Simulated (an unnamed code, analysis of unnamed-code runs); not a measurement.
# A hop of H in BaZrO3 (Pm-3m), charge +1

How high is the barrier when H changes place in BaZrO3 (Pm-3m)? The case: H turning about O, charge +1, in a cell of 80 host atoms with 1 H put in.

Main program and level: unnamed code; plane-wave PAW DFT, PBEsol; nudged elastic band between two relaxed defect structures at fixed charge in a uniform background.

### 1. Set-up

The cell holds 81 atoms: 16 Ba, 16 Zr, 48 O and 1 H. Cell: a = 11.825 Å, b = 11.825 Å, c = 11.825 Å, α = 60.0°, β = 60.0°, γ = 60.0°. It derives from BaZrO3 (space group Pm-3m). Nearest the centre at fractional (0.416, 0.292, 0.500): H81 at 0.50 Å, O55 at 0.86 Å, Zr4 at 1.47 Å, O40 at 2.25 Å, O18 at 2.25 Å, Ba12 at 2.56 Å, O49 at 2.83 Å, O67 at 2.83 Å. The cell carries charge +1.

The cell's shortest repeat is 11.8 Å.

### 2. Relaxation of the start point, charge +1

The ends come first: from an unrelaxed start the top is counted from too high an energy, and the barrier comes out too low. Small random displacements break the symmetry of the ideal sites, so that the defect can distort if it gains by it. The charge of +1 is set by the electron count, and a uniform background keeps the cell neutral.

Contents of qp1_c80k1s.start/input.yaml:

```yaml
crystal:
  lattice:
    - [0.0, 8.36127347, 8.36127347]
    - [8.36127347, 0.0, 8.36127347]
    - [8.36127347, 8.36127347, 0.0]
  atoms:
    - { symbol: Ba, position: [0.0, 0.0, 0.0] }
    - { symbol: Ba, position: [0.25, 0.25, 0.25] }
    - { symbol: Zr, position: [0.125, 0.125, 0.125] }
    - { symbol: Zr, position: [0.375, 0.375, 0.375] }
    - { symbol: O, position: [0.0, 0.25, 0.0] }
    - { symbol: O, position: [0.25, 0.0, 0.25] }
    - { symbol: O, position: [0.0, 0.0, 0.25] }
    - { symbol: O, position: [0.25, 0.25, 0.0] }
    - { symbol: O, position: [0.0, 0.25, 0.25] }
    - { symbol: O, position: [0.25, 0.0, 0.0] }
    - { symbol: Ba, position: [0.0, 0.0, 0.5] }
    - { symbol: Ba, position: [0.25, 0.25, 0.75] }
    - { symbol: Zr, position: [0.125, 0.125, 0.625] }
    - { symbol: Zr, position: [0.375, 0.375, 0.875] }
    - { symbol: O, position: [0.0, 0.25, 0.5] }
    - { symbol: O, position: [0.25, 0.0, 0.75] }
    - { symbol: O, position: [0.0, 0.0, 0.75] }
    - { symbol: O, position: [0.25, 0.25, 0.5] }
    - { symbol: O, position: [0.0, 0.25, 0.75] }
    - { symbol: O, position: [0.25, 0.0, 0.5] }
    - { symbol: Ba, position: [0.0, 0.5, 0.0] }
    - { symbol: Ba, position: [0.25, 0.75, 0.25] }
    - { symbol: Zr, position: [0.125, 0.625, 0.125] }
    - { symbol: Zr, position: [0.375, 0.875, 0.375] }
    - { symbol: O, position: [0.0, 0.75, 0.0] }
    - { symbol: O, position: [0.25, 0.5, 0.25] }
    - { symbol: O, position: [0.0, 0.5, 0.25] }
    - { symbol: O, position: [0.25, 0.75, 0.0] }
    - { symbol: O, position: [0.0, 0.75, 0.25] }
    - { symbol: O, position: [0.25, 0.5, 0.0] }
    - { symbol: Ba, position: [0.0, 0.5, 0.5] }
    - { symbol: Ba, position: [0.25, 0.75, 0.75] }
    - { symbol: Zr, position: [0.125, 0.625, 0.625] }
    - { symbol: Zr, position: [0.375, 0.875, 0.875] }
    - { symbol: O, position: [0.0, 0.75, 0.5] }
    - { symbol: O, position: [0.25, 0.5, 0.75] }
    - { symbol: O, position: [0.0, 0.5, 0.75] }
    - { symbol: O, position: [0.25, 0.75, 0.5] }
    - { symbol: O, position: [0.0, 0.75, 0.75] }
    - { symbol: O, position: [0.25, 0.5, 0.5] }
    - { symbol: Ba, position: [0.5, 0.0, 0.0] }
    - { symbol: Ba, position: [0.75, 0.25, 0.25] }
    - { symbol: Zr, position: [0.625, 0.125, 0.125] }
    - { symbol: Zr, position: [0.875, 0.375, 0.375] }
    - { symbol: O, position: [0.5, 0.25, 0.0] }
    - { symbol: O, position: [0.75, 0.0, 0.25] }
    - { symbol: O, position: [0.5, 0.0, 0.25] }
    - { symbol: O, position: [0.75, 0.25, 0.0] }
    - { symbol: O, position: [0.5, 0.25, 0.25] }
    - { symbol: O, position: [0.75, 0.0, 0.0] }
    - { symbol: Ba, position: [0.5, 0.0, 0.5] }
    - { symbol: Ba, position: [0.75, 0.25, 0.75] }
    - { symbol: Zr, position: [0.625, 0.125, 0.625] }
    - { symbol: Zr, position: [0.875, 0.375, 0.875] }
    - { symbol: O, position: [0.5, 0.25, 0.5] }
    - { symbol: O, position: [0.75, 0.0, 0.75] }
    - { symbol: O, position: [0.5, 0.0, 0.75] }
    - { symbol: O, position: [0.75, 0.25, 0.5] }
    - { symbol: O, position: [0.5, 0.25, 0.75] }
    - { symbol: O, position: [0.75, 0.0, 0.5] }
    - { symbol: Ba, position: [0.5, 0.5, 0.0] }
    - { symbol: Ba, position: [0.75, 0.75, 0.25] }
    - { symbol: Zr, position: [0.625, 0.625, 0.125] }
    - { symbol: Zr, position: [0.875, 0.875, 0.375] }
    - { symbol: O, position: [0.5, 0.75, 0.0] }
    - { symbol: O, position: [0.75, 0.5, 0.25] }
    - { symbol: O, position: [0.5, 0.5, 0.25] }
    - { symbol: O, position: [0.75, 0.75, 0.0] }
    - { symbol: O, position: [0.5, 0.75, 0.25] }
    - { symbol: O, position: [0.75, 0.5, 0.0] }
    - { symbol: Ba, position: [0.5, 0.5, 0.5] }
    - { symbol: Ba, position: [0.75, 0.75, 0.75] }
    - { symbol: Zr, position: [0.625, 0.625, 0.625] }
    - { symbol: Zr, position: [0.875, 0.875, 0.875] }
    - { symbol: O, position: [0.5, 0.75, 0.5] }
    - { symbol: O, position: [0.75, 0.5, 0.75] }
    - { symbol: O, position: [0.5, 0.5, 0.75] }
    - { symbol: O, position: [0.75, 0.75, 0.5] }
    - { symbol: O, position: [0.5, 0.75, 0.75] }
    - { symbol: O, position: [0.75, 0.5, 0.5] }
    - { symbol: H, position: [0.416068, 0.333932, 0.5] }
total_charge: 1
basis:
  ecutwfc: 420
  xc_grid: 2
hamiltonian:
  xc: pbesol
kpoints:
  mp_grid: { grid: [1, 1, 1], shift: [0.25, 0.25, 0.25] }
scf:
  occupations: { method: fixed }
  max_iter: 120
output:
  forces: true
relax:
  f_tol: 0.02
  max_steps: 70
  random_displacement: { amplitude: 0.03, seed: 5481 }
```

The run is started by

```sh
$ dft run input.yaml --threads 8 --pin off --max-ram 14131MiB --backend cpu --events-out ev --progress --plain --runs-dir out
```

Numbers of over 12 decimals in the logs are rounded to 6 here.

The log of the run:

```text
[... repeated set-up lines and file paths are left out, and long positions are rounded to six places ...]
The last accepted step is kept in <dir> (removed where the run ends without a failure and the disk answers)
Engine: dft, aarch64-unknown-linux-gnu
Pseudopotentials: kind: paw
Pseudopotential: Ba, paw, valence charge 10, recommended cutoff 420 eV (normal), Ba.paw
Pseudopotential: Zr, paw, valence charge 12, recommended cutoff 420 eV (normal), Zr.paw
Pseudopotential: O, paw, valence charge 6, recommended cutoff 420 eV (normal), O.paw
Pseudopotential: H, paw, valence charge 1, recommended cutoff 420 eV (normal), H.paw
Functional definition: PBEsol
  exchange = pbesol_x
  correlation = pbesol_c
Crystal: 81 atoms, lattice volume = 1169.088 Å³
Basis set: ecut = 420 eV, 22995 PW (Γ), exchange–correlation on 160×160×160 points (8 copies of the dense FFT grid, shifted against one another)
Bands: 401, of which v1, the nominal top of the filled ones, is band 320 counted from 1 (319 counted from 0)
Symmetry: 1 space group operations
k-points: 1
Non-local potential: Ba, projectors of the file, l = 0: 3, l = 1: 2, l = 2: 2, l = 3: 2
Non-local potential: Zr, projectors of the file, l = 0: 3, l = 1: 2, l = 2: 2, l = 3: 2
Non-local potential: O, projectors of the file, l = 0: 2, l = 1: 2, l = 2: 1
Non-local potential: H, projectors of the file, l = 0: 2, l = 1: 1
PAW form: soft (Blöchl's): semilocal exchange-correlation on the pseudo side does not see the compensation charge
PAW frozen core: Ba, regenerated for the run's functional, and the local potential with it (the file was generated under x = pbe(κ = 0.804, μ = 0.219515), c = pbe(β = 0.066725))
PAW frozen core: Zr, regenerated for the run's functional, and the local potential with it (the file was generated under x = pbe(κ = 0.804, μ = 0.219515), c = pbe(β = 0.066725))
PAW frozen core: O, regenerated for the run's functional, and the local potential with it (the file was generated under x = pbe(κ = 0.804, μ = 0.219515), c = pbe(β = 0.066725))
PAW one-centre angular grid: Ba, 194 points (default); XC on 64 Gauss nodes
PAW one-centre angular grid: Zr, 590 points (default); XC on 64 Gauss nodes
PAW one-centre angular grid: O, 110 points (default); XC on 64 Gauss nodes
PAW one-centre angular grid: H, 110 points (default); XC on 64 Gauss nodes
Initial density: superposition of atomic densities (neutral atoms scaled as one to the charged cell's electrons: chi_scale 0, normalization atom), corrected by the library's trained network
Initial wavefunctions: pseudopotential atomic-orbital guess
Functional: x = pbesol(κ = 0.804, μ = 0.123457), c = pbesol(β = 0.046)
SCF iter   1: F=—  HF=-186950.971436 eV  |F-HF|=—  |Δ(HF+E_count)|=         —  Δρ=1.27e-2  dr2=1.75e0  ethr=1.77e-3  ⟨swp⟩=4.0  Hψ=1333  notcnv=0  defer=78
preconditioner: auto → Resta (q_TF=auto, 2.468 Å⁻¹)  ε∞=3.8  [insulator: Δε(μ)=2.540 eV  Ē_g=16.118 eV  n_scr=306 (ndim 8)  ℏωp=26.8 eV  f_vac=0.000  ε∞_Penn≈3.8]
SCF iter   2: F=—  HF=-186950.564307 eV  |F-HF|=—  |Δ(HF+E_count)|=   4.07e-1  Δρ=4.04e-3  dr2=1.44e-1  ethr=2.73e-4  ⟨swp⟩=3.0  Hψ=670  notcnv=0  defer=79
SCF iter   3: F=—  HF=-186950.533095 eV  |F-HF|=—  |Δ(HF+E_count)|=   3.12e-2  Δρ=1.30e-3  dr2=1.92e-2  ethr=2.25e-5  ⟨swp⟩=3.0  Hψ=570  notcnv=0  defer=79
SCF iter   4: F=—  HF=-186950.529173 eV  |F-HF|=—  |Δ(HF+E_count)|=   3.92e-3  Δρ=4.11e-4  dr2=2.09e-3  ethr=3.00e-6  ⟨swp⟩=3.0  Hψ=794  notcnv=0  defer=79
SCF iter   5: F=—  HF=-186950.530432 eV  |F-HF|=—  |Δ(HF+E_count)|=   1.26e-3  Δρ=1.89e-4  dr2=3.45e-4  ethr=3.26e-7  ⟨swp⟩=3.0  Hψ=851  notcnv=0  defer=79
SCF iter   6: F=—  HF=-186950.530393 eV  |F-HF|=—  |Δ(HF+E_count)|=   3.87e-5  Δρ=5.52e-5  dr2=2.71e-5  ethr=5.39e-8  ⟨swp⟩=3.0  Hψ=731  notcnv=0  defer=79
SCF iter   7: F=—  HF=-186950.530400 eV  |F-HF|=—  |Δ(HF+E_count)|=   6.95e-6  Δρ=3.42e-5  dr2=1.14e-5  ethr=1.56e-9  ⟨swp⟩=5.0  Hψ=1370  notcnv=0
SCF iter   8: F=-186950.530399 eV  HF=-186950.530399 eV  |F-HF|=1.79e-7  |Δ(HF+E_count)|=   1.21e-6  Δρ=6.21e-6  dr2=3.12e-7  ethr=1.56e-9  ⟨swp⟩=4.0  Hψ=1161  notcnv=0
SCF 1 converged in 8 iterations: F = -186950.530399 eV  dr2 = 3.12e-7
  greatest PAW one-centre occupation: 0.996 electrons in one spin orbital (limit 2), on the Zr atom at site 3 (counted from 0), in its partial waves of l = 0
relax step   1: F+E_penalty+E_count = -186950.53039895 eV  Δ(F+E_penalty+E_count) = +0.000e0 eV  max|allowed force component| = 1.076e1 eV/Å  Δτ_max = 0.0000 Å  (8 SCF iters, dr2 threshold 1.00e-5 eV, accepted)
[... the SCF cycles and remarks between the steps are left out from here to the last step ...]
relax step   2: F+E_penalty+E_count = -186953.09068154 eV  Δ(F+E_penalty+E_count) = -2.560e0 eV  max|allowed force component| = 2.647e0 eV/Å  Δτ_max = 0.1948 Å  (6 SCF iters, dr2 threshold 1.00e-4 eV, accepted)
relax step   3: F+E_penalty+E_count = -186953.64519391 eV  Δ(F+E_penalty+E_count) = -5.545e-1 eV  max|allowed force component| = 8.733e-1 eV/Å  Δτ_max = 0.1984 Å  (5 SCF iters, dr2 threshold 1.00e-4 eV, accepted)
relax step   4: F+E_penalty+E_count = -186953.79027583 eV  Δ(F+E_penalty+E_count) = -1.451e-1 eV  max|allowed force component| = 8.372e-1 eV/Å  Δτ_max = 0.2000 Å  (6 SCF iters, dr2 threshold 4.77e-5 eV, accepted)
relax step   5: F+E_penalty+E_count = -186953.82396893 eV  Δ(F+E_penalty+E_count) = -3.369e-2 eV  max|allowed force component| = 5.542e-1 eV/Å  Δτ_max = 0.1790 Å  (6 SCF iters, dr2 threshold 7.63e-5 eV, accepted)
relax step   6: F+E_penalty+E_count = -186953.84485046 eV  Δ(F+E_penalty+E_count) = -2.088e-2 eV  max|allowed force component| = 1.655e-1 eV/Å  Δτ_max = 0.0375 Å  (5 SCF iters, dr2 threshold 1.00e-4 eV, accepted)
relax step   7: F+E_penalty+E_count = -186953.89610641 eV  Δ(F+E_penalty+E_count) = -5.126e-2 eV  max|allowed force component| = 2.603e-1 eV/Å  Δτ_max = 0.1387 Å  (7 SCF iters, dr2 threshold 2.44e-6 eV, accepted)
relax step   8: F+E_penalty+E_count = -186953.87768283 eV  Δ(F+E_penalty+E_count) = +1.842e-2 eV  max|allowed force component| = 7.027e-1 eV/Å  Δτ_max = 0.1951 Å  (7 SCF iters, dr2 threshold 6.04e-6 eV, rejected (line search))
relax step   9: F+E_penalty+E_count = -186953.98254671 eV  Δ(F+E_penalty+E_count) = -8.644e-2 eV  max|allowed force component| = 1.390e-1 eV/Å  Δτ_max = 0.0976 Å  (9 SCF iters, accepted)
relax step  10: F+E_penalty+E_count = -186954.02894065 eV  Δ(F+E_penalty+E_count) = -4.639e-2 eV  max|allowed force component| = 8.514e-2 eV/Å  Δτ_max = 0.1000 Å  (7 SCF iters, dr2 threshold 5.51e-6 eV, accepted)
relax step  11: F+E_penalty+E_count = -186954.03556427 eV  Δ(F+E_penalty+E_count) = -6.624e-3 eV  max|allowed force component| = 1.161e-1 eV/Å  Δτ_max = 0.0565 Å  (6 SCF iters, dr2 threshold 2.07e-6 eV, accepted)
relax step  12: F+E_penalty+E_count = -186954.03388803 eV  Δ(F+E_penalty+E_count) = +1.676e-3 eV  max|allowed force component| = 8.718e-2 eV/Å  Δτ_max = 0.0184 Å  (6 SCF iters, dr2 threshold 5.05e-6 eV, rejected (line search))
relax step  13: F+E_penalty+E_count = -186954.03682476 eV  Δ(F+E_penalty+E_count) = -1.260e-3 eV  max|allowed force component| = 5.565e-2 eV/Å  Δτ_max = 0.0092 Å  (7 SCF iters, accepted)
relax step  14: F+E_penalty+E_count = -186954.03771413 eV  Δ(F+E_penalty+E_count) = -8.894e-4 eV  max|allowed force component| = 9.389e-3 eV/Å  Δτ_max = 0.0172 Å  (6 SCF iters, dr2 threshold 7.12e-7 eV, accepted)
iter 1 solved again at ethr=3.83e-11 eV; its pass at ethr=3.10e-3 eV (dr2=2.45e-7 eV) is discarded
SCF iter   1: F=—  HF=-186954.037733 eV  |F-HF|=—  |Δ(HF+E_count)|=         —  Δρ=5.42e-6  dr2=2.46e-7  ethr=3.83e-11  ⟨swp⟩=1.0  Hψ=862  notcnv=0  defer=75
SCF iter   2: F=-186954.037714 eV  HF=-186954.037714 eV  |F-HF|=3.78e-9  |Δ(HF+E_count)|=   1.90e-5  Δρ=2.33e-6  dr2=4.46e-8  ethr=1.56e-11  ⟨swp⟩=3.0  Hψ=1629  notcnv=0
SCF 15 converged in 2 iterations: F = -186954.037714 eV  dr2 = 4.46e-8
relax step  15: F+E_penalty+E_count = -186954.03771425 eV  Δ(F+E_penalty+E_count) = -1.165e-7 eV  max|allowed force component| = 9.361e-3 eV/Å  Δτ_max = 0.0000 Å  (2 SCF iters, accepted)
SCF converged after 2 iterations
Free energy (F): -186954.037714 eV
Harris-Foulkes:  -186954.037714 eV  (|F-HF|=3.78e-9)
Internal energy: -186954.037714 eV  (E = F + TS)
E sigma→0 (E₀):  -186954.037714 eV
Fermi energy:    9.695559 eV
--- Per-component energies (eV) ---
  E_band       = -1471.578319
  E_kinetic    = 16504.222671
  E_local      = -30720.824383  (includes V_loc(G=0)·N_el)
  E_nonlocal   = 4479.133006
  E_hartree    = 10816.637370
  E_xc         = -8804.505420
  E_vxc        = -9794.736136  (∫ρ·V_xc dr)
  E_paw        = -135933.497585  (= ΣΔE_a)
  E_vpaw       = -3572.761842  (= ΣTr[D̂ρ^β])
  E_aug_tail   = 0.116893  (compensation charges beyond the density's cutoff)
  E_ewald      = -43302.088544
  E_core_change = 6.768277  (= ΣΔE_core)
  E_smearing   = -0.000000  (= −TS)
  E_closure    = 0.000000  (closes the sum)
  E_deformation_potential = 20.749142  (in the stress; not in F)
  Σ components = -186954.037714   (vs F -186954.037714, Δ=0.00e0)
--- Forces (eV/Å), atoms counted from 1 ---
  atom   1  Ba     0.00318342    -0.00039293    -0.00139925
  atom   2  Ba    -0.00156973     0.00030477     0.00015876
  [... 1 atom left out ...]
  atom   4  Zr    -0.00200599     0.00387503     0.00042436
  [... 7 atoms left out ...]
  atom  12  Ba     0.00020803    -0.00056935     0.00175335
  [... 5 atoms left out ...]
  atom  18  O      0.00112576     0.00197506    -0.00170106
  [... 21 atoms left out ...]
  atom  40  O      0.00155902    -0.00295902    -0.00165084
  [... 8 atoms left out ...]
  atom  49  O     -0.00084799    -0.00110237     0.00021829
  [... 1 atom left out ...]
  atom  51  Ba     0.00089593     0.00114770     0.00023084
  [... 1 atom left out ...]
  atom  53  Zr     0.00244566    -0.00936133     0.00162449
  [... 1 atom left out ...]
  atom  55  O      0.00179078    -0.00013864    -0.00260658
  [... 11 atoms left out ...]
  atom  67  O      0.00214589    -0.00087878     0.00047880
  [... 13 atoms left out ...]
  atom  81  H     -0.00539441     0.00421764     0.00016279
  max |Σ_I F_I| component: 3.54e-5 eV/Å
--- Relaxed structure (15 steps of the walk, 13 accepted, 0 SCFs on fresh bases) ---
  F+E_penalty+E_count = -186954.03771425 eV   max|allowed force component| = 9.361e-3 eV/Å
  atoms:
    - { symbol: Ba, position: [-0.000296, 7.792172897452625e-5, -0.000617] }
    - { symbol: Ba, position: [0.248409, 0.249020, 0.246916] }
    [... 1 atom left out ...]
    - { symbol: Zr, position: [0.365539, 0.383894, 0.365166] }
    [... 7 atoms left out ...]
    - { symbol: Ba, position: [0.239990, 0.245749, 0.758874] }
    [... 5 atoms left out ...]
    - { symbol: O, position: [0.254828, 0.246356, 0.502493] }
    [... 21 atoms left out ...]
    - { symbol: O, position: [0.273822, 0.476906, 0.518078] }
    [... 8 atoms left out ...]
    - { symbol: O, position: [0.487340, 0.262572, 0.239018] }
    [... 1 atom left out ...]
    - { symbol: Ba, position: [0.498848, -0.000264, 0.500052] }
    [... 1 atom left out ...]
    - { symbol: Zr, position: [0.633968, 0.115367, 0.633550] }
    [... 1 atom left out ...]
    - { symbol: O, position: [0.514526, 0.244386, 0.484519] }
    [... 11 atoms left out ...]
    - { symbol: O, position: [0.493532, 0.505152, 0.243553] }
    [... 13 atoms left out ...]
    - { symbol: H, position: [0.452998, 0.300323, 0.546557] }
```

It took 2.8 min on 8 threads of Arm Neoverse V2, shared host; peak memory 2.5 GiB; 21 min of CPU time.

Step by step:

```csv
step,energy less that of the first step (eV),largest force component (eV/Å)
1,0.0000,10.7607
2,-2.5603,2.6467
3,-3.1148,0.8733
4,-3.2599,0.8372
5,-3.2936,0.5542
6,-3.3145,0.1655
7,-3.3657,0.2603
8,-3.3473,0.7027
9,-3.4521,0.1390
10,-3.4985,0.0851
11,-3.5052,0.1161
12,-3.5035,0.0872
13,-3.5064,0.0556
14,-3.5073,0.0094
15,-3.5073,0.0094
```

Relaxation steps 8, 12 were tried and not accepted.

The atoms that moved most (Å, from the sites as typed, ahead of the random displacement, the mean shift of all atoms taken out):

```csv
atom,dx,dy,dz,length
H81,0.112,0.697,0.029,0.707
O59,-0.039,-0.370,0.008,0.372
O40,-0.038,0.350,0.007,0.352
O26,0.277,-0.042,-0.078,0.291
O56,0.276,0.025,-0.079,0.288
O36,0.272,-0.008,-0.046,0.276
O45,-0.245,-0.020,0.048,0.251
O35,-0.243,0.004,0.047,0.247
```

Neighbours of H81 at the end:

```csv
atom,distance (Å)
O55,0.988
O59,2.123
O40,2.133
Zr53,2.386
Zr4,2.392
Ba71,2.567
Ba12,2.597
O57,3.029
O18,3.036
```

Read from the output:

- free energy: -186954.0377 eV
- r.m.s. move of the farther half of the atoms: 0.1303 Å
- largest move from the ideal geometry of this structure, a common shift of the far atoms taken out: 0.7259 Å

The relaxation gained 3.507 eV and ended with a largest force component of 0.0094 eV/Å.

(Continued in part 2 of 4.)

[Logs are printed without paths, hosts, clocks, repeated set-up lines and the standing remarks that a program may print on its own settings, such as how far it seeks lower states.]

[Hosts, paths, dates, database ids (printed as entryN), source tags and the programs' standing remarks are cut or masked in the printed files.]
